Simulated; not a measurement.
# Na_Si (0) in a 54-atom cell of SiC (F-43m), part 2 of 2

Aim: the structure, spin and electronic states of Na_Si in SiC (F-43m) with charge 0. The model is a cell of 54 host atoms with 1 Si taken out and 1 Na put in.

Plane-wave PAW DFT, r2SCAN; relaxation and single points of a defect supercell.

So far: Set-up; Relaxation, r2SCAN.

## Step 3: Levels and charges at this geometry

Level of this step: plane-wave PAW DFT, r2SCAN; single point of a neutral defect supercell on the structure relaxed with r2SCAN; PAW set soft_1.

This run also reports how far each state near the gap is spread, and the spin density at the nuclei.

Contents of q0_M1.point/input.yaml:

```yaml
crystal:
  checkpoint: "../q0_M1.relax.run"
  host: checkpoint
basis:
  ecutwfc: 500
  xc_grid: 2
hamiltonian:
  xc: r2scan
  pseudopotentials: { kind: paw, paw: { folder: soft_1 } }
kpoints:
  mp_grid: { grid: [2, 2, 2], shift: [0.5, 0.5, 0.5] }
magnetization:
  spin_polarized: true
  initial_magnetization: 1
  spin_locking: { lock_magnetization: hard }
scf:
  occupations: { method: fermi_dirac, width: 0.01 }
  max_iter: 80
output:
  forces: true
  eigenvalues: true
  charged_corrections:
    epsilon: 7.06
    static_epsilon: 10.43
    defect_position: [0.333333, 0.666667, 0.666667]
  eigenstates: { localisation: true }
  populations: true
  efg: {}
  band_densities: [{ bands: [v1, v1] }, { bands: [c1, c1] }]
  write_density: true
  write_potential: true
  volumetric_format: npy
  elf: true
checkpoint:
  read: "../q0_M1.relax.run"
  write: "../q0_M1.point.run"
  compress: false
  write_wavefunctions: false
  write_every: 100000
```

Started as:

```
dft run input.yaml --threads 4 --pin off --max-ram 7536MiB --backend cpu --events-out ev --progress --plain --runs-dir out
```

Numbers of over 12 decimals in the logs are rounded to 6 here.

Output:

```text
[...]
crystal.checkpoint: the structure is that of <dir>, a `relax` run, at its step 8: its result, under r2scan at a charge of 0 e; 54 atoms read, 0 with a starting moment; crystal.structure_sha256 for this input is
[...]
Crystal: 54 atoms, lattice volume = 558.142 Å³
Basis set: ecut = 500 eV, 14163 PW (Γ), exchange–correlation on 144×144×144 points (8 copies of the dense FFT grid, shifted against one another)
Bands: 165, of which v1, the nominal top of the filled ones, is band 111 counted from 1 (110 counted from 0)
Symmetry: 1 space group operations
[...]
k-points: 4 of 8 (time reversal used)
[...]
Stability of the state it starts from, as read at its close in the collinear treatment: not read, because the mixer in use, unlike msr1, does not test its closes by its own steps (another_mixer); its run was given moments
Starting moments: Σ|m| = 1 μB on 54 of 54 sites; this step starts from the density that it was given
[...]
SCF iter   2: F=-24908.360230 eV  HF=-24908.360230 eV  |F-HF|=4.05e-9  |Δ(HF+E_count)|=   3.86e-9  Δρ=7.25e-7 (↑7.18e-7 ↓7.25e-7)  dr2=9.19e-9  dr2_τ=7.71e-11  dr2_m=3.25e-11  M=1.000 μB ∫|m|=2.793 μB  ethr=7.26e-12  ⟨swp⟩=7.5  Hψ=6064  notcnv=0
SCF 1 converged in 2 iterations: F = -24908.360230 eV  dr2 = 9.19e-9
[...]
this state was not tested for a lower state beside it, because the mixer in use, unlike msr1, does not test its closes by its own steps (another_mixer; see scf.mixing.algorithm and scf.lower_state_search)
SCF converged after 2 iterations
Magnetization: 1.0000 μB (111.0000 up, 110.0000 down)
Absolute magnetization: 2.8051 μB (∫|ρ↑−ρ↓|, with the PAW one-centre terms)
[...]
Per-site moments (μB) at R_I (Å): [(-0.000123884, 0.777802), (0.00150847, 0.778105), (-0.000165864, 0.777943), [... 51 left out ...]
Free energy (F): -24908.360230 eV
[...]
Internal energy: -24908.360230 eV  (E = F + TS)
E sigma→0 (E₀):  -24908.360230 eV
Fermi energy:    10.099497 (↑ 10.011065, ↓ 10.099535) eV
[...]
--- Forces (eV/Å), atoms counted from 1 ---
  atom   1  Si     0.00175065    -0.00160732    -0.00105037
  atom   2  C     -0.00101376    -0.00012975    -0.00024381
  [... 2 atoms left out ...]
  atom   5  Si    -0.00004720    -0.00274663    -0.00182126
  [... 11 atoms left out ...]
  atom  17  Si     0.00108747     0.00064778     0.00169707
  atom  18  C     -0.00158906     0.00030645     0.00220179
  [... 2 atoms left out ...]
  atom  21  Si    -0.00331692    -0.00035808    -0.00076569
  [... 8 atoms left out ...]
  atom  30  C      0.00215542    -0.00686911     0.00178374
  [... 2 atoms left out ...]
  atom  33  Si     0.00213426     0.00223819     0.00283399
  atom  34  C      0.00220062    -0.00047848    -0.00058633
  atom  35  Na     0.00180519     0.00650526     0.00137227
  atom  36  C      0.00218894    -0.00127525     0.00291198
  [... 14 atoms left out ...]
  atom  51  Si    -0.00085176    -0.00351453    -0.00136210
  [... 3 atoms left out ...]
  max |Σ_I F_I| component: 6.88e-3 eV/Å
--- PAW observables at the nuclei: V_zz in 10²¹ V/m², potentials from the cell's mean, atoms counted from 1 ---
  [... 8 lines on atoms farther from the defect left out ...]
  atom   5  Si V_zz =    -1.433211   η = 0.0050   by run symmetry: allowed
            electrostatic potential = -1361.537782 V   contact ρ = 12850.603140 e/Å³   contact ρ_s (e/Å³): all electrons -0.238175, valence -0.224382
  [... 22 lines on atoms farther from the defect left out ...]
  atom  17  Si V_zz =    -1.216498   η = 0.3194   by run symmetry: allowed
[...]
atom  18  C  V_zz =    +1.922233   η = 0.0155   by run symmetry: allowed
[...]
atom  21  Si V_zz =    -1.430864   η = 0.0061   by run symmetry: allowed
[...]
atom  30  C  V_zz =    +3.151532   η = 0.0089   by run symmetry: allowed
[...]
atom  33  Si V_zz =    -1.214845   η = 0.3182   by run symmetry: allowed
[...]
atom  34  C  V_zz =    +1.925206   η = 0.0154   by run symmetry: allowed
[...]
atom  35  Na V_zz =    +0.405044   η = 0.2777   by run symmetry: allowed
[...]
atom  36  C  V_zz =    +1.529542   η = 0.0112   by run symmetry: allowed
[...]
atom  51  Si V_zz =    -1.289755   η = 0.3749   by run symmetry: allowed
[...]
--- Band table (eV; the first three rows and the last of 8) ---
[...]
[... further k-points left out ...]
--- Löwdin populations: 54 sites ---
  site symbol       q [e]    m [muB]
     0     Si      2.9462    -0.0003
     1      C      4.9690     0.0024
  [... 2 atoms left out ...]
     4     Si      2.9483    -0.0252
  [... 11 atoms left out ...]
    16     Si      2.9504    -0.0216
    17      C      4.9354     0.5413
  [... 2 atoms left out ...]
    20     Si      2.9483    -0.0252
  [... 8 atoms left out ...]
    29      C      4.8613    -0.6705
  [... 2 atoms left out ...]
    32     Si      2.9504    -0.0216
    33      C      4.9351     0.5420
    34     Na      8.2655    -0.0057
    35      C      4.9650     0.4467
  [... 14 atoms left out ...]
    50     Si      2.9500    -0.0204
  [... 3 atoms left out ...]
  spilling = 0.009891 (of n_electrons = 221.000000)
--- Band densities, each state counted as filled ---
  window                                       electrons  max residual (eV)  cut levels
  bands: [v1, v1]                    1.000000 + 1.000000             3.9e-5           0
  bands: [c1, c1]                    1.000000 + 1.000000             3.5e-5           0
```

Elapsed: 46 s, on 4 threads of Arm Neoverse V2, shared host; peak memory 2.8 GiB.

States next to the filling edge at the first k-point, on the run's own zero (eigenstates.tsv). The participation number counts the atoms that a state is spread over, of 54; bands count from 0.

```csv
spin,band,energy (eV),occupation,participation,largest share on,share
down,104,8.407,1.00,34.1,C20,0.06
down,105,8.532,1.00,35.8,C16,0.06
down,106,8.550,1.00,35.9,C36,0.05
down,107,8.974,1.00,34.9,C14,0.05
down,108,8.988,1.00,35.4,C38,0.05
down,109,9.866,1.00,10.1,C30,0.22
down,110,10.551,0.00,7.9,C36,0.29
down,111,10.954,0.00,5.8,C34,0.28
down,112,12.203,0.00,48.5,Si9,0.03
down,113,12.230,0.00,48.6,Si9,0.03
down,114,12.231,0.00,48.4,Si9,0.03
up,105,8.486,1.00,34.7,C12,0.05
up,106,8.511,1.00,36.8,C16,0.05
up,107,8.911,1.00,33.2,C10,0.06
up,108,8.967,1.00,35.2,C10,0.05
up,109,9.392,1.00,6.5,C36,0.36
up,110,9.640,1.00,8.1,C18,0.23
up,111,10.795,0.00,4.2,C30,0.47
up,112,12.165,0.00,49.0,Si19,0.03
up,113,12.220,0.00,48.2,Si9,0.03
up,114,12.229,0.00,48.4,Si9,0.03
up,115,12.958,0.00,44.0,Si29,0.04
```

Under r2SCAN at the first k-point of a 2×2×2 shifted mesh, the highest filled state is spin down, spread over 10 of 54 atoms, and the lowest empty one, 0.68 eV above it, is spin down, spread over 8 of 54 atoms.

Löwdin populations of the atoms near the centre, and their excess over far atoms of the same element, which can also hold differences between inequivalent host sites (the log counts sites from 0):

```
atom  distance from the centre (Å)  electrons  excess
Na35                          0.04      8.265       -
 C18                          2.17      4.935  -0.026
 C34                          2.17      4.935  -0.026
 C36                          2.17      4.965   0.004
 C30                          2.21      4.861  -0.100
Si17                          3.09      2.950   0.006
Si33                          3.09      2.950   0.006
Si21                          3.09      2.948   0.004
```

The largest moments in the atoms' spheres: C30 -0.35, C34 0.28, C18 0.28, C36 0.23, C32 0.06, C54 0.06 μB.

Spin density in the ac plane at fractional y = 0.667, through the centre, with atoms of Si and Na within 0.45 Å of it.

Ten even steps from '0' (-0.79 × 1e-2 e/Å³) to '9' (9.41 × 1e-2 e/Å³), each cell a mean:
```
00000000000000000000000000
00000000000100000000000001
10011000100011000000000011
10232101122012100110110012
10486210136411110111121001
00398410126841010122122100
00157411212552000012112210
00023312431232100011101110
00001111332011100000000010
00000000111100000000000000
00000001123221000000000000
00000001247742100000000000
00000000137973100000000000
00000000012552100000000000
00000000000000000000000000
00000000000011100000000000
00000000000112110000000000
00000000111001110011000000
00000000112100000112100000
00000000012211000122110000
00000000011111000111111100
00000000111100000000112110
00000000012211000000122210
00000000001111000000011110
```
Columns run along a (9.2 Å), rows up along c (9.2 Å). Atoms in or near the plane, at fractional coordinates: Si at (0.00, 0.00), Si at (0.00, 0.33), Si at (0.00, 0.67), Si at (0.33, 0.00), Si at (0.33, 0.33), Na at (0.33, 0.67), Si at (0.67, 0.00), Si at (0.67, 0.33), Si at (0.67, 0.67).

Electrostatic potential energy in the ac plane at fractional y = 0.667, through the centre, with atoms of Si and Na within 0.45 Å of it. With pseudopotentials it is smooth inside the atoms' cores, unlike the true potential.

Ten even steps from '_' (-27 eV) to '@' (11 eV), each cell a mean:
```
--..::##@@@@##::..--__==%%@@@@**..--::__**@@@@%%==..
....--##@@@@@@##==....==%%@@@@@@**::__..**%%@@@@%%++
######%%@@@@@@@@%%##**##@@@@@@@@@@%%##**%%@@@@@@@@@@
@@%%%%@@@@@@@@@@@@@@%%%%%%@@@@@@@@@@%%%%%%@@@@@@@@@@
%%####@@@@@@@@@@@@@@@@####%%@@%%%%@@%%****%%@@%%%%%%
**##%%%%@@@@%%**##%%@@%%%%%%##==--==####++**%%**----
..==%%@@@@@@**..__::%%@@@@@@##..__..::**%%%%%%++__..
**..++%%@@@@##..____--%%@@@@%%::::**--::##@@@@**..==
==..::##@@@@@@++______##@@@@@@**..--::__**@@@@%%==..
....--##@@@@@@@@**----%%@@@@@@@@**::....**%%@@@@%%==
##**##%%@@@@@@@@@@%%%%@@@@@@@@@@@@%%****%%@@@@@@@@%%
@@%%%%%%@@@@@@@@@@@@@@@@@@@@@@@@@@@@%%%%%%@@@@@@@@@@
@@%%****%%@@%%%%%%@@@@@@@@@@@@%%%%%%%%****%%@@%%%%%%
++##**++##%%++--==##%%##%%%%%%++--==####++**%%**----
..==####%%%%--__....++####%%##::__..::**%%%%%%++__..
**..==%%@@%%==..++==..**%%@@%%--::**::::##@@@@**..--
==..::##@@@@##::::==__==%%@@@@**..----__++@@@@%%==..
....--##@@@@@@##--....==%%@@@@@@**::....++%%@@@@%%++
##**##%%@@@@@@@@%%##**##%%@@@@@@@@%%****%%@@@@@@@@@@
@@%%%%%%@@@@@@@@@@@@%%%%@@@@@@@@@@@@%%%%%%@@@@@@@@@@
@@%%****%%@@%%%%%%@@##**##@@@@%%%%%%%%****%%@@%%%%%%
++##**++##%%++----**##****%%##==--==####++**%%**--::
..--##%%%%%%--__....++%%%%%%##..__..::**%%%%%%++__..
**..==%%@@%%==..**++..**@@@@%%::::##::::%%@@@@**..==
```
Columns run along a (9.2 Å; values clipped at the 3rd and 97th percentile), rows up along c (9.2 Å). Atoms in or near the plane, at fractional coordinates: Si at (0.00, 0.00), Si at (0.00, 0.33), Si at (0.00, 0.67), Si at (0.33, 0.00), Si at (0.33, 0.33), Na at (0.33, 0.67), Si at (0.67, 0.00), Si at (0.67, 0.33), Si at (0.67, 0.67).

Valence density in the ac plane at fractional y = 0.667, through the centre, with atoms of Si and Na within 0.45 Å of it. It is the smooth field of the valence electrons, not physical close to the nuclei.

Ten steps, logarithmic in the rise over the least value, from '_' (0 e/Å³) to '@' (17 e/Å³), each cell a mean:
```
....................................................
::::::..______....::::::..______..::::::....____..::
::--::..________..::----::..____..::----::..____....
::----::..______..::------::..__..::------::..__....
::----::..________..::------::....::--------::....::
::----::::....--::....::------::..::----------::::::
::----::....--##%%**::..::::--::....::----------::..
__..::::..__::##@@@@++......::::..__..::::::::::::..
........______++%%@@##::____........................
::::::..______..--++++::________..::::::....____....
::--::::..________......________..::----::..______..
::------::..______........______..::------::..____..
::--------::......::::::::::......::--------::......
::----------::....::--------::::..::----------::::..
::::--------::....::----------::....::----------::..
__..::::::::::..__..::::::::::::..__..::::::::::::..
......................::::....::....................
::::::..______..::::::::....__....::::::....____....
::----::..____..::::--::..______..::----::..______..
::------::..____..::----::..____..::------::..____..
::--------::......::------::::....::--------::......
::----------::..::::--------::::..::----------::::..
::::--------::....::----------::....::----------::..
__..::::::::::..__..::::::::::::..__..::::::::::::..
```
Columns run along a (9.2 Å), rows up along c (9.2 Å). Atoms in or near the plane, at fractional coordinates: Si at (0.00, 0.00), Si at (0.00, 0.33), Si at (0.00, 0.67), Si at (0.33, 0.00), Si at (0.33, 0.33), Na at (0.33, 0.67), Si at (0.67, 0.00), Si at (0.67, 0.33), Si at (0.67, 0.67).

From the caveats of place-levels on the r2SCAN run of this state at a 2×2×2 shifted mesh, each cut to its opening words:

- charge 0 (1 μB): its alignment with the host at atomic sites is doubtful: the mean over the far sites moves by +0.0555 eV from their farther parts to their nearer, more than [...]
- charge 0 (1 μB): flagged: stability check not made

## Step 4: Outcome

| Property | Result |
| --- | --- |
| charge | 0 |
| total moment | 1.00 μB, locked in the input |
| energy over the lowest state of this charge, uncorrected | 0.04 eV |
| energy gained in the first finished relaxation of this state as set up | 4.32 eV, from the randomly displaced start |
| largest displacement from the ideal sites | 0.33 Å |
| neighbours of Na35 | C 2.17, C 2.18, C 2.18, C 2.18, Si 3.07, Si 3.08, Si 3.08, Si 3.08, Si 3.08, Si 3.10, Si 3.10, Si 3.10, Si 3.10, Si 3.12 Å |
| move of Na35 off its site | 0.05 Å |
| highest filled state at the first k-point | spin down, spread over 10 of 54 atoms |
| lowest empty state at the first k-point | 0.68 eV above it, spin down, spread over 8 of 54 atoms |
| largest moment in an atom's sphere | -0.35 μB on C30 |

At charge 0 the cell relaxes by 4.32 eV from its start (a figure that depends in part on that start) in its first finished relaxation; after the last one (r2SCAN) atoms stand up to 0.33 Å from the ideal sites; at the first k-point the highest filled state is spread over 10 of 54 atoms and the lowest empty one lies 0.68 eV above it. place-levels (r2SCAN) holds charge 0 at 3 μB (lowest) and 1 μB (0.04 eV over the lowest), and puts (+1/0) at 0.32 eV and (0/−1) at 1.15 eV above the valence top, with a gap of 1.71 eV. Another run of this charge, with another spin or start, lies 0.04 eV lower under r2SCAN at a 2×2×2 shifted mesh, a margin that sampling or further relaxation can turn. The energy fell by 4.319 eV from the randomly displaced start; against the sites as typed, C30 ends farthest off, by 0.33 Å, once the mean shift is taken out. Keep in mind: r2SCAN makes the gap too small and tends to spread out bound carriers.

[Logs are printed without paths, hosts, clocks, repeated set-up lines and the standing remarks that a program may print on its own settings, such as how far it seeks lower states.]

[Hosts, paths, dates, database ids (printed as entryN), source tags and the programs' standing remarks are cut or masked in the printed files.]

[A defect's name tells the site on which it was built; relaxed atoms can leave that site.]

[For some hosts the program warned that the k-mesh of the response run may be too coarse for force constants and the static dielectric constant; such warnings are not shown here.]
